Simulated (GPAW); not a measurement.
# GaN (P6_3mc): changed settings of a GW run in GPAW

A base run on GaN (P6_3mc), then changed inputs.

Program: GPAW 26.7.0. Level of theory: PBE and many-body steps on it, plane waves. Results are calculated unless marked as measured.

The database entry behind the starting cell differs from later determinations by our own check (about 0.3 % short, ideal inner coordinate), so it need not match the best structure at ambient conditions.

**1. Set-up**

Symmetry: P6_3mc, No. 186, hexagonal system. The conventional cell has a = 3.180 Å, b = 3.180 Å, c = 5.166 Å, α = 90.00°, β = 90.00°, γ = 120.00°. Nearest to Ga lie 4 N at 1.94 to 1.95 Å. N has 4 Ga at 1.94 to 1.95 Å nearest. Farther neighbours and most contacts between anions are not listed.

Structure file:

```xyz
4
Lattice="3.1800 0.0000 0.0000 -1.5900 2.7540 0.0000 0.0000 0.0000 5.1660" Properties=species:S:1:pos:R:3 pbc="T T T"
Ga    0.0000    1.8360    0.0000
Ga    1.5900    0.9180    2.5830
N     0.0000    1.8360    1.9373
N     1.5900    0.9180    4.5203
```

The cell and positions come from the Crystallography Open Database and are kept as given unless a step says otherwise.

**2. Base**

This step: GPAW 26.7.0; G0W0 on PBE, plane waves, PAW.

Now the one-shot GW correction: screening in the RPA, then the self-energy of the levels asked for.

run.py

```python
import json
import numpy as np
from gpaw.mpi import world
from gpaw.response.g0w0 import G0W0

gw = G0W0('full.gpw',
    filename='gw',
    kpts=[0],
    bands=(6, 10),
    ecut=80,
    nbands=73,
    integrate_gamma='WS',
    mpa={'npoles': 4, 'wrange': [0, 40], 'varpi': 20.0, 'eta0': 0.01, 'eta_rest': 1.0, 'alpha': 1})
gw.calculate()
res = {mode: {k: v for k, v in r.items() if k != 'sigma_eskwn'}
       for mode, r in gw.all_results.items()}

if world.rank == 0:
    with open('result.json', 'w') as f:
        json.dump(res, f, default=lambda x: x.tolist())
```

On the command line:

```sh
> mpirun -n 4 gpaw python run.py
```

Numbers of over 12 decimals in the logs are rounded to 6 here.

The program printed:

```text
Using integrator: PointIntegrator
FrequencyGridDescriptor(from 0.000+0.010j to 40.000+20.000j eV, 8 points)
Nonperiodic BCs:  [False False False]
Using integrator: PointIntegrator
FrequencyGridDescriptor(from 0.000+0.010j to 40.000+20.000j eV, 8 points)
Nonperiodic BCs:  [False False False]
  ___  _ _ _
 |   || | | |
 | | || | | |
 |__ ||_____|
 |___|

BZ k-points: Symmetries present (total): 6

  [... matrices ...]
36 k-points: 3 x 3 x 4 Monkhorst-Pack grid + [0.000000,0.000000,1/8]
10 k-points in the irreducible part of the Brillouin zone
       k-points in crystal coordinates                weights
   0:     0.00000000    0.00000000    0.00000000          1/36
   1:     0.00000000    0.00000000    0.25000000          2/36
   2:     0.00000000    0.00000000    0.50000000          1/36
   3:     0.33333333    0.00000000   -0.25000000          6/36
   4:     0.33333333    0.00000000    0.00000000          6/36
   5:     0.33333333    0.00000000    0.25000000          6/36
   6:     0.33333333    0.00000000    0.50000000          6/36
   7:     0.33333333    0.33333333    0.00000000          2/36
   8:     0.33333333    0.33333333    0.25000000          4/36
   9:     0.33333333    0.33333333    0.50000000          2/36

Distributing spins, k-points and bands (1 x 1 x 4) over 4 processes
Number of blocks: 1

Quasi particle states:
k-points (IBZ indices): [0]
Band range: (6, 10)
  [... matrices ...]
Computational parameters:
Plane wave cut-off: 80 eV
Number of bands: 73
Coulomb cutoff: None
Broadening: 0.1 eV

fxc modes: GW
Kernel: RPA
Using multipole approximation:
  Number of poles: 4
  Energy range: Re(E[-1]) = 1.470 Hartree
  Imaginary range: Im(E[-1]) = 0.735 Hartree
  Imaginary shift: Im(E[1]) = 0.037 Hartree
  Imaginary Origin shift: Im(E[0])= 0.000 Hartree
Summing all q:

Calculating screened Coulomb potential
No Coulomb truncation
FrequencyGridDescriptor(from 0.000+0.010j to 40.000+20.000j eV, 8 points)
Removing empty qpoint cache files...

Calculating chi0 body with:
    Ground state adapter containing:
    Number of spins: 1
    Number of kpoints: 36
    Number of irreducible kpoints: 10
    Number of completely occupied states: 8
    Number of partially occupied states: 8
    Occupied states memory: 1.1865234375 M / cpu

    Linear response parametrization:
    q_c: [0.0, 0.0, 0.0]
    Number of frequency points: 8
    Planewave cutoff: 80.0
    Number of bands: 73
    Number of planewaves: 73
    Broadening (eta): 1e-06
    comm.size: 4
    kncomm.size: 4
    blockcomm.size: 1

    Memory estimate of potentially large arrays:
        chi0_wGG: 0.650513 M / cpu
Integrating chi0 body.

Symmetries of q_c:
    Direct symmetries (Uq -> q): 6
    Indirect symmetries (TUq -> q): 6
In total 12 allowed symmetries.

  [... matrices ...]
10 groups of equivalent kpoints. 72.222222% reduction.

Integral kind: response function
Integrating chi0 head and wings.

Symmetries of q_c:
    Direct symmetries (Uq -> q): 6
    Indirect symmetries (TUq -> q): 6
In total 12 allowed symmetries.

  [... matrices ...]
10 groups of equivalent kpoints. 72.222222% reduction.

Integral kind: response function wings

Calculating chi0 body with:
    Ground state adapter containing:
    Number of spins: 1
    Number of kpoints: 36
    Number of irreducible kpoints: 10
    Number of completely occupied states: 8
    Number of partially occupied states: 8
    Occupied states memory: 1.1865234375 M / cpu

[... the further q-points ...]

Results:
f:      Occupation numbers
eps:     KS-eigenvalues [eV]
vxc:     KS vxc [eV]
exx:     Exact exchange [eV]
sigma:   Self-energies [eV]
dsigma:  Self-energy derivatives
Z:       Renormalization factors
qp:      QP-energies [eV]

k-point 0 (0): (0.000, 0.000, 0.000)                GW
band       f     eps     vxc     exx   sigma  dsigma       Z      qp
                                                                   GW
   6   1.000   6.574 -19.044 -22.780   3.398  -0.296   0.772   6.313
   7   1.000   6.574 -19.044 -22.780   3.398  -0.296   0.772   6.313
   8   0.000   8.624 -15.767 -11.194  -3.245  -0.241   0.806   9.695
   9   0.000  10.965 -15.203  -9.789  -3.915  -0.235   0.810  12.179
```

It took 14 s on 4 MPI ranks of Arm Neoverse V1, shared host; peak memory 0.96 GiB.

This step gave:

| Property | Result |
| --- | --- |
| G0W0 gap on the points computed | 3.382 eV |
| least direct G0W0 gap on the computed points | 3.382 eV |
| Z at the valence top | 0.7718 |
| Z at the conduction bottom | 0.8061 |
| starting gap on the mesh | 2.050 eV |
| k of the valence top | 0, 0, 0 |
| k of the conduction bottom | 0, 0, 0 |

The gap on the mesh goes from 2.05 eV to 3.38 eV, a correction of +1.33 eV.

**3. Number of poles**

Changes to run.py since step 2:

```diff
@@ -12,3 +12,3 @@
     integrate_gamma='WS',
-    mpa={'npoles': 4, 'wrange': [0, 40], 'varpi': 20.0, 'eta0': 0.01, 'eta_rest': 1.0, 'alpha': 1})
+    mpa={'npoles': 8, 'wrange': [0, 30], 'varpi': 20.0, 'eta0': 0.01, 'eta_rest': 1.0, 'alpha': 1})
 gw.calculate()
```

On the command line:

```sh
> mpirun -n 4 gpaw python run.py
```

The program printed:

```text
Using integrator: PointIntegrator
FrequencyGridDescriptor(from 0.000+0.010j to 30.000+20.000j eV, 16 points)
Nonperiodic BCs:  [False False False]
Using integrator: PointIntegrator
FrequencyGridDescriptor(from 0.000+0.010j to 30.000+20.000j eV, 16 points)
Nonperiodic BCs:  [False False False]
  ___  _ _ _
 |   || | | |
 | | || | | |
 |__ ||_____|
 |___|

BZ k-points: Symmetries present (total): 6

  [... matrices ...]
36 k-points: 3 x 3 x 4 Monkhorst-Pack grid + [0.000000,0.000000,1/8]
10 k-points in the irreducible part of the Brillouin zone
       k-points in crystal coordinates                weights
   0:     0.00000000    0.00000000    0.00000000          1/36
   1:     0.00000000    0.00000000    0.25000000          2/36
   2:     0.00000000    0.00000000    0.50000000          1/36
[...]
8:     0.33333333    0.33333333    0.25000000          4/36
   9:     0.33333333    0.33333333    0.50000000          2/36

Distributing spins, k-points and bands (1 x 1 x 4) over 4 processes
Number of blocks: 1

Quasi particle states:
k-points (IBZ indices): [0]
Band range: (6, 10)
  [... matrices ...]
Computational parameters:
Plane wave cut-off: 80 eV
Number of bands: 73
Coulomb cutoff: None
Broadening: 0.1 eV

fxc modes: GW
Kernel: RPA
Using multipole approximation:
  Number of poles: 8
  Energy range: Re(E[-1]) = 1.102 Hartree
  Imaginary range: Im(E[-1]) = 0.735 Hartree
  Imaginary shift: Im(E[1]) = 0.037 Hartree
  Imaginary Origin shift: Im(E[0])= 0.000 Hartree
Summing all q:

Calculating screened Coulomb potential
No Coulomb truncation
FrequencyGridDescriptor(from 0.000+0.010j to 30.000+20.000j eV, 16 points)
Removing empty qpoint cache files...

Calculating chi0 body with:
    Ground state adapter containing:
    Number of spins: 1
    Number of kpoints: 36
    Number of irreducible kpoints: 10
    Number of completely occupied states: 8
    Number of partially occupied states: 8
    Occupied states memory: 1.1865234375 M / cpu

    Linear response parametrization:
    q_c: [0.0, 0.0, 0.0]
    Number of frequency points: 16
    Planewave cutoff: 80.0
    Number of bands: 73
    Number of planewaves: 73
    Broadening (eta): 1e-06
    comm.size: 4
    kncomm.size: 4
    blockcomm.size: 1

    Memory estimate of potentially large arrays:
        chi0_wGG: 1.301025390625 M / cpu
Integrating chi0 body.

Symmetries of q_c:
    Direct symmetries (Uq -> q): 6
    Indirect symmetries (TUq -> q): 6
In total 12 allowed symmetries.

  [... matrices ...]
10 groups of equivalent kpoints. 72.222222% reduction.

Integral kind: response function
Integrating chi0 head and wings.

Symmetries of q_c:
    Direct symmetries (Uq -> q): 6
    Indirect symmetries (TUq -> q): 6
In total 12 allowed symmetries.

  [... matrices ...]
10 groups of equivalent kpoints. 72.222222% reduction.

Integral kind: response function wings

Calculating chi0 body with:
    Ground state adapter containing:
    Number of spins: 1
    Number of kpoints: 36
    Number of irreducible kpoints: 10
    Number of completely occupied states: 8
    Number of partially occupied states: 8
    Occupied states memory: 1.1865234375 M / cpu

[... the further q-points ...]

Results:
f:      Occupation numbers
eps:     KS-eigenvalues [eV]
vxc:     KS vxc [eV]
exx:     Exact exchange [eV]
sigma:   Self-energies [eV]
dsigma:  Self-energy derivatives
Z:       Renormalization factors
qp:      QP-energies [eV]

k-point 0 (0): (0.000, 0.000, 0.000)                GW
band       f     eps     vxc     exx   sigma  dsigma       Z      qp
                                                                   GW
   6   1.000   6.574 -19.044 -22.780   3.383  -0.313   0.762   6.305
   7   1.000   6.574 -19.044 -22.780   3.383  -0.313   0.762   6.305
   8   0.000   8.624 -15.767 -11.194  -3.236  -0.255   0.797   9.689
   9   0.000  10.965 -15.203  -9.789  -3.905  -0.252   0.798  12.170
```

It took 18 s on 4 MPI ranks; peak memory 0.98 GiB; 71 s of CPU time.

Numbers from this step:

```
G0W0 gap on the points computed              : 3.385 eV
least direct G0W0 gap on the computed points : 3.385 eV
Z at the valence top                         : 0.7616
Z at the conduction bottom                   : 0.7970
starting gap on the mesh                     : 2.050 eV
k of the valence top                         : 0, 0, 0
k of the conduction bottom                   : 0, 0, 0
```

Against G0W0 in GPAW (3×3×4 mesh, 73 bands, screening to 80 eV, multipole), the gap moves by +0.003 eV.

**4. The runs together**

Times are wall times on 4 MPI ranks of Arm Neoverse V1, shared host, good to a factor of about two.

| run | mesh | bands | screening cutoff (eV) | DFT gap (eV) | gap on the mesh (eV) | direct (eV) | time |
| --- | --- | --- | --- | --- | --- | --- | --- |
| base | 3×3×4 | 73 | 80 | 2.050 | 3.382 | 3.382 | 14 s |
| number of poles | 3×3×4 | 73 | 80 | 2.050 | 3.385 | 3.385 | 18 s |

**5. Summary of results**

| Property | Result |
| --- | --- |
| base | 3.382 eV |
| number of poles | 3.385 eV |
| known limits | not at the basis limit; no spin-orbit coupling; coarse k mesh |

**Reading.** Number of poles: +0.003 eV against base. Bands and cutoff are finite, so the gap is not at the basis limit. The miss can reach some tenths of an eV and take either sign; the mesh is an error of its own. These stock PAW sets were not made for GW; the filled d or f shell of Ga lies in the frozen core, which bears on start and correction. In the G0W0 runs levels were corrected at 1 k point alone, so a gap called «on the mesh» is the least over those, and an edge elsewhere would be missed. The 3×3×4 mesh is coarse for this cell, which bears on the long-range parts of exchange and screening. The many-body steps are scalar-relativistic: spin-orbit coupling is not in them.

[Paths, hosts, dates, memory and timing lines, banners, echoed tables and standing remarks are left out of the program output.]

[Logs are printed without paths, hosts, clocks, repeated set-up lines and the standing remarks that a program may print on its own settings, such as how far it seeks lower states.]

[Runs of the session that timed out or met a known fault of the program may be left out.]

[Hosts, paths, dates, database ids (printed as entryN), source tags and the programs' standing remarks are cut or masked in the printed files.]
